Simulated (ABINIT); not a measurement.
# Beyond one shot: TiO2 (Rutile), part 3 of 3

How far does self-consistency move the gap of TiO2 (Rutile)?

ABINIT 10.8.3; PBE and many-body steps on it, plane waves. Known limits of the many-body steps: not at the basis limit; coarse k mesh.

So far. Step 8 (evGW0, cycle 4): Against the cycle before, the gap moves by +0.005 eV. Step 11 (evGW, cycle 1): Against G0W0 in ABINIT (4×4×4 mesh, 92 bands, screening to 103.4 eV, Godby-Needs plasmon pole), the gap moves by +0.643 eV.

### Step 14. evGW, cycle 2

This step: evGW on PBE, plane waves, norm-conserving pseudopotentials.

run.abi

```
acell 3*1.0 Angstrom
rprim 
  4.592200000000 0.000000000000 0.000000000000
  0.000000000000 4.592200000000 0.000000000000
  0.000000000000 0.000000000000 2.957400000000
ntypat 2
znucl 22 8
natom 6
typat 1 1 2 2 2 2
xred 
  0.000000000000 0.000000000000 0.000000000000
  0.500000000000 0.500000000000 0.500000000000
  0.304960000000 0.304960000000 0.000000000000
  0.195040000000 0.804960000000 0.500000000000
  0.695040000000 0.695040000000 0.000000000000
  0.804960000000 0.195040000000 0.500000000000
pp_dirpath "pseudos"
pseudos "Ti.upf, O.upf"
ecut 38
ngkpt 4 4 4
nshiftk 1
shiftk 0 0 0
kptopt 1
chksymbreak 0
istwfk *1
occopt 1
irdwfk 1
optdriver 4
nband 92
gwcalctyp 10
ecutsigx 38
symsigma 1
nkptgw 18
kptgw 
  0.0000000000 0.0000000000 0.0000000000
  0.2500000000 0.0000000000 0.0000000000
  0.5000000000 0.0000000000 0.0000000000
  0.2500000000 0.2500000000 0.0000000000
  0.5000000000 0.2500000000 0.0000000000
  0.5000000000 0.5000000000 0.0000000000
  0.0000000000 0.0000000000 0.2500000000
  0.2500000000 0.0000000000 0.2500000000
  0.5000000000 0.0000000000 0.2500000000
  0.2500000000 0.2500000000 0.2500000000
  0.5000000000 0.2500000000 0.2500000000
  0.5000000000 0.5000000000 0.2500000000
  0.0000000000 0.0000000000 0.5000000000
  0.2500000000 0.0000000000 0.5000000000
  0.5000000000 0.0000000000 0.5000000000
  0.2500000000 0.2500000000 0.5000000000
  0.5000000000 0.2500000000 0.5000000000
  0.5000000000 0.5000000000 0.5000000000
bdgw 
  13 30
  13 30
  13 30
  13 30
  13 30
  13 30
  13 30
  13 30
  13 30
  13 30
  13 30
  13 30
  13 30
  13 30
  13 30
  13 30
  13 30
  13 30
ecuteps 3.8
irdscr 1
ppmodel 1
irdqps 1
indata_prefix "in"
outdata_prefix "out"
tmpdata_prefix "tmp"
```

The run is started by

```bash
> OMP_NUM_THREADS=1 mpirun -n 4 abinit run.abi > log
```

Numbers of over 12 decimals in the logs are rounded to 6 here.

Output:

```text
.Version 10.8.3 of ABINIT. v10.8.2 released Aug 2026.

 Symmetries : space group P4_2/m n m (#136); Bravais tP (primitive tetrag.)
[... echo of the input left out ...]
== DATASET  1 ==================================================================
-   mpi_nproc: 4, omp_nthreads: 1 (-1 if OMP is not activated)

--- !DatasetInfo
iteration_state: {dtset: 1, }
dimensions: {natom: 6, nkpt: 18, mband: 92, nsppol: 1, nspinor: 1, nspden: 1, mpw: 4748, }
cutoff_energies: {ecut:  38.0, pawecutdg:  -1.0, }
[...]
.  kptgw no:  3; Maximum DeltaE = (  -0.022  -0.000) for band index:  1
[...]
.  kptgw no: 17; Maximum DeltaE = (  -0.030   0.000) for band index:  1
.  kptgw no: 18; Maximum DeltaE = (  -0.024  -0.000) for band index: 18

== END DATASET(S) ==============================================================
================================================================================

 -outvars: echo values of variables after computation  --------
           etotal      0.0000000000E+00
            nband          92
             nkpt          18
          spgroup         136
 [... the other variables as echoed above ...]

 Calculation completed.
```

Run time: 5 min. Hardware: 4 MPI ranks of Arm Neoverse V2, shared host; peak memory 2.6 GiB; 20 min of CPU time.

This step gave:

```
quasiparticle gap on the mesh                         : 4.091 eV
gap of the density functional on the mesh             : 1.917 eV
k of the valence top                                  : 0, 0, 0
k of the conduction bottom                            : 0.5, 0, 0.5
least direct quasiparticle gap on the computed points : 4.145 eV
```

Against the cycle before, the gap moves by +0.063 eV.

### Step 15. Screening, 4×4×4 mesh, 92 bands, screening to 103.4 eV

This step: RPA screening on PBE, plane waves, norm-conserving pseudopotentials.

run.abi

```
acell 3*1.0 Angstrom
rprim 
  4.592200000000 0.000000000000 0.000000000000
  0.000000000000 4.592200000000 0.000000000000
  0.000000000000 0.000000000000 2.957400000000
ntypat 2
znucl 22 8
natom 6
typat 1 1 2 2 2 2
xred 
  0.000000000000 0.000000000000 0.000000000000
  0.500000000000 0.500000000000 0.500000000000
  0.304960000000 0.304960000000 0.000000000000
  0.195040000000 0.804960000000 0.500000000000
  0.695040000000 0.695040000000 0.000000000000
  0.804960000000 0.195040000000 0.500000000000
pp_dirpath "pseudos"
pseudos "Ti.upf, O.upf"
ecut 38
ngkpt 4 4 4
nshiftk 1
shiftk 0 0 0
kptopt 1
chksymbreak 0
istwfk *1
occopt 1
irdwfk 1
optdriver 3
nband 92
ecuteps 3.8
inclvkb 2
awtr 1
symchi 1
gwcalctyp 10
mbpt_sciss 2.389 eV
nqptdm 1
qptdm 
  0 0 0
indata_prefix "in"
outdata_prefix "out"
tmpdata_prefix "tmp"
```

Output:

```text
.Version 10.8.3 of ABINIT. v10.8.2 released Aug 2026.

 Symmetries : space group P4_2/m n m (#136); Bravais tP (primitive tetrag.)
[... echo of the input left out ...]
== DATASET  1 ==================================================================
-   mpi_nproc: 4, omp_nthreads: 1 (-1 if OMP is not activated)

--- !DatasetInfo
iteration_state: {dtset: 1, }
dimensions: {natom: 6, nkpt: 18, mband: 92, nsppol: 1, nspinor: 1, nspden: 1, mpw: 4748, }
cutoff_energies: {ecut:  38.0, pawecutdg:  -1.0, }
[...]
[... chi0 elements left out ...]
 For q-point:  0.000010 0.000020 0.000030
  dielectric constant =   6.1798
  dielectric constant without local fields =   6.3898

  Average fulfillment of the sum rule on Im[epsilon] for q-point    1 :     55.08  [%]
[... wings left out ...]
== END DATASET(S) ==============================================================
================================================================================

 -outvars: echo values of variables after computation  --------
           etotal      0.0000000000E+00
            nband          92
             nkpt          18
          spgroup         136
 [... the other variables as echoed above ...]

 Calculation completed.
```

It took 31 s on 4 MPI ranks; peak memory 1.8 GiB.

This step gave:

```yaml
eps_infinity_with_local_fields_on_this_mesh_along_the_program_s_q_direction: 6.180
the_same_without_local_fields: 6.390
plasma_frequency: 32.58 eV
plane_waves_in_the_screening_matrix: 145
```

This screening uses the functional's bands under a rigid shift, the mean opening of the cycle before.

### Step 16. Screening, 4×4×4 mesh, 92 bands, screening to 103.4 eV

This step: RPA screening on PBE from quasiparticle energies, plane waves, norm-conserving pseudopotentials.

Changes to run.abi since step 15:

```diff
@@ -33,7 +33,23 @@
 symchi 1
+irdqps 1
 gwcalctyp 10
-mbpt_sciss 2.389 eV
-nqptdm 1
+nqptdm 17
 qptdm 
-  0 0 0
+  0.2500000000 0.0000000000 0.0000000000
+  0.5000000000 0.0000000000 0.0000000000
+  0.2500000000 0.2500000000 0.0000000000
+  0.5000000000 0.2500000000 0.0000000000
+  0.5000000000 0.5000000000 0.0000000000
+  0.0000000000 0.0000000000 0.2500000000
+  0.2500000000 0.0000000000 0.2500000000
+  0.5000000000 0.0000000000 0.2500000000
+  0.2500000000 0.2500000000 0.2500000000
+  0.5000000000 0.2500000000 0.2500000000
+  0.5000000000 0.5000000000 0.2500000000
+  0.0000000000 0.0000000000 0.5000000000
+  0.2500000000 0.0000000000 0.5000000000
+  0.5000000000 0.0000000000 0.5000000000
+  0.2500000000 0.2500000000 0.5000000000
+  0.5000000000 0.2500000000 0.5000000000
+  0.5000000000 0.5000000000 0.5000000000
 indata_prefix "in"
```

mrgscr.stdin

```
2
merged
q0_SCR
out_SCR
1
```

The run is started by

```bash
> OMP_NUM_THREADS=1 mpirun -n 4 abinit run.abi > log; mrgscr < mrgscr.stdin
```

Output:

```text
.Version 10.8.3 of ABINIT. v10.8.2 released Aug 2026.

 Symmetries : space group P4_2/m n m (#136); Bravais tP (primitive tetrag.)
[... echo of the input left out ...]
== DATASET  1 ==================================================================
-   mpi_nproc: 4, omp_nthreads: 1 (-1 if OMP is not activated)

--- !DatasetInfo
iteration_state: {dtset: 1, }
dimensions: {natom: 6, nkpt: 18, mband: 92, nsppol: 1, nspinor: 1, nspden: 1, mpw: 4748, }
cutoff_energies: {ecut:  38.0, pawecutdg:  -1.0, }
[...]
q-point number  1        q = ( 0.250000, 0.000000, 0.000000) [r.l.u.]
--------------------------------------------------------------------------------
[... chi0 elements left out ...]
  Average fulfillment of the sum rule on Im[epsilon] for q-point    2 :     68.27  [%]

--------------------------------------------------------------------------------
  q-point number  2        q = ( 0.500000, 0.000000, 0.000000) [r.l.u.]
--------------------------------------------------------------------------------
[... chi0 elements left out ...]
  Average fulfillment of the sum rule on Im[epsilon] for q-point    3 :     62.33  [%]

 [... 15 further q-points ...]
```

Elapsed: 1.8 min, on 4 MPI ranks; peak memory 1.6 GiB.

Numbers from this step:

- plasma frequency: 32.58 eV
- plane waves in the screening matrix: 145

This screening reads the quasiparticle levels of the cycle before.

### Step 17. evGW, cycle 3

This step: evGW on PBE, plane waves, norm-conserving pseudopotentials.

Changes to run.abi since step 16:

```diff
@@ -27,12 +27,10 @@
 irdwfk 1
-optdriver 3
+optdriver 4
 nband 92
-ecuteps 3.8
-inclvkb 2
-awtr 1
-symchi 1
-irdqps 1
 gwcalctyp 10
-nqptdm 17
-qptdm 
+ecutsigx 38
+symsigma 1
+nkptgw 18
+kptgw 
+  0.0000000000 0.0000000000 0.0000000000
   0.2500000000 0.0000000000 0.0000000000
@@ -54,2 +52,25 @@
   0.5000000000 0.5000000000 0.5000000000
+bdgw 
+  13 30
+  13 30
+  13 30
+  13 30
+  13 30
+  13 30
+  13 30
+  13 30
+  13 30
+  13 30
+  13 30
+  13 30
+  13 30
+  13 30
+  13 30
+  13 30
+  13 30
+  13 30
+ecuteps 3.8
+irdscr 1
+ppmodel 1
+irdqps 1
 indata_prefix "in"
```

The run is started by

```bash
> OMP_NUM_THREADS=1 mpirun -n 4 abinit run.abi > log
```

Output:

```text
.Version 10.8.3 of ABINIT. v10.8.2 released Aug 2026.

 Symmetries : space group P4_2/m n m (#136); Bravais tP (primitive tetrag.)
[... echo of the input left out ...]
== DATASET  1 ==================================================================
-   mpi_nproc: 4, omp_nthreads: 1 (-1 if OMP is not activated)

--- !DatasetInfo
iteration_state: {dtset: 1, }
dimensions: {natom: 6, nkpt: 18, mband: 92, nsppol: 1, nspinor: 1, nspden: 1, mpw: 4748, }
cutoff_energies: {ecut:  38.0, pawecutdg:  -1.0, }
[...]
.  kptgw no:  3; Maximum DeltaE = (  -0.007   0.000) for band index:  1
[...]
.  kptgw no: 17; Maximum DeltaE = (  -0.004  -0.000) for band index:  1
.  kptgw no: 18; Maximum DeltaE = (  -0.003  -0.000) for band index:  1

== END DATASET(S) ==============================================================
================================================================================

 -outvars: echo values of variables after computation  --------
           etotal      0.0000000000E+00
            nband          92
             nkpt          18
          spgroup         136
 [... the other variables as echoed above ...]

 Calculation completed.
```

Elapsed: 5 min, on 4 MPI ranks; peak memory 2.6 GiB.

Numbers from this step:

| Quantity | Value |
| --- | --- |
| quasiparticle gap on the mesh | 4.101 eV |
| gap of the density functional on the mesh | 1.917 eV |
| k of the valence top | 0, 0, 0 |
| k of the conduction bottom | 0.5, 0, 0.5 |
| least direct quasiparticle gap on the computed points | 4.156 eV |

Against the cycle before, the gap moves by +0.010 eV.

### Step 18. The runs together

Times are wall times on 4 MPI ranks of Arm Neoverse V2, shared host, good to a factor of about two. A run's time includes the screening step that it read.

```csv
run,mesh,bands,screening cutoff (eV),DFT gap (eV),gap on the mesh (eV),direct (eV),ε∞ used,time
G0W0,4×4×4,92,103.4,1.917,3.385,3.385,8.61,2.4 min
"evGW0, cycle 1",4×4×4,92,103.4,1.917,3.668,3.784,8.61,7.3 min
"evGW0, cycle 2",4×4×4,92,103.4,1.917,3.611,3.653,8.61,7.3 min
"evGW0, cycle 3",4×4×4,92,103.4,1.917,3.600,3.657,8.61,7.3 min
"evGW0, cycle 4",4×4×4,92,103.4,1.917,3.605,3.659,8.61,7.3 min
"evGW, cycle 1",4×4×4,92,103.4,1.917,4.028,4.085,6.53,7.4 min
"evGW, cycle 2",4×4×4,92,103.4,1.917,4.091,4.145,6.22,7.2 min
"evGW, cycle 3",4×4×4,92,103.4,1.917,4.101,4.156,6.18,7.3 min
```

### Step 19. Outcome

```yaml
g0w0: 3.385 eV
evgw0_cycle_1: 3.668 eV
evgw0_cycle_2: 3.611 eV
evgw0_cycle_3: 3.600 eV
evgw0_cycle_4: 3.605 eV
evgw_cycle_1: 4.028 eV
evgw_cycle_2: 4.091 eV
evgw_cycle_3: 4.101 eV
known_limits: not at the basis limit; coarse k mesh
```

**Reading.** Only the bands that the input lists are updated; the others, empty or deep, keep the functional's energies or take a rigid shift. The evGW loop starts from the last levels of evGW0, so its cycles and time come on top of those. evGW0 ends at 3.61 eV, +0.22 eV from G0W0, after 4 cycles that took 20 min beside the first screening; the last moved the gap by 0.005 eV. evGW ends at 4.10 eV, +0.72 eV from G0W0, after 3 cycles that took 22 min beside the first screening; the last moved the gap by 0.010 eV. The first cycle of evGW0 takes the full correction, without the factor Z, so it overshoots the one-shot value. Against experiment, by evGW, cycle 3: the gap of 4.10 eV lies +1.05 eV from the measured 3.05 eV (kind not stated, quoted 2021); the gap of 4.10 eV lies +1.07 eV from the measured 3.03 eV (kind not stated, quoted 2016); the gap of 4.10 eV lies +1.01 eV from the measured 3.09 ± 0.06 eV (indirect, on SiO2 (quartz particles), 2024); the gap of 4.10 eV lies +0.82 eV from the measured 3.28 eV (optical, 2023). An exciton line or allowed optical edge lies below the quasiparticle gap by the binding energy; a forbidden edge can push the onset above it. These are gaps on the mesh, at modest bands and cutoff. The calculation has static nuclei and no excitons; a measured gap holds zero-point and thermal motion, which mostly lowers it. Bands and cutoff are finite, so the gap is not at the basis limit. The miss can reach some tenths of an eV and take either sign; the mesh is an error of its own. The 4×4×4 mesh is coarse for this cell, which bears on the long-range parts of exchange and screening. In the updated screening the q = 0 part is built from Kohn-Sham bands under a rigid shift, the other q from the quasiparticle levels.

[Paths, hosts, dates, memory and timing lines, banners, echoed tables and standing remarks are left out of the program output.]

[Logs are printed without paths, hosts, clocks, repeated set-up lines and the standing remarks that a program may print on its own settings, such as how far it seeks lower states.]

[Runs of the session that timed out or met a known fault of the program may be left out.]

[Hosts, paths, dates, database ids (printed as entryN), source tags and the programs' standing remarks are cut or masked in the printed files.]

[G0W0 gaps are taken among the corrected bands and points alone; a level outside them can change the order at an edge.]

[Where the unnamed code stands beside ABINIT at settings called matched, ABINIT's density can come from a denser mesh and the files from another edition; pairs whose starting gaps differed by over 0.03 eV were left out, so agreement reads better than it is.]
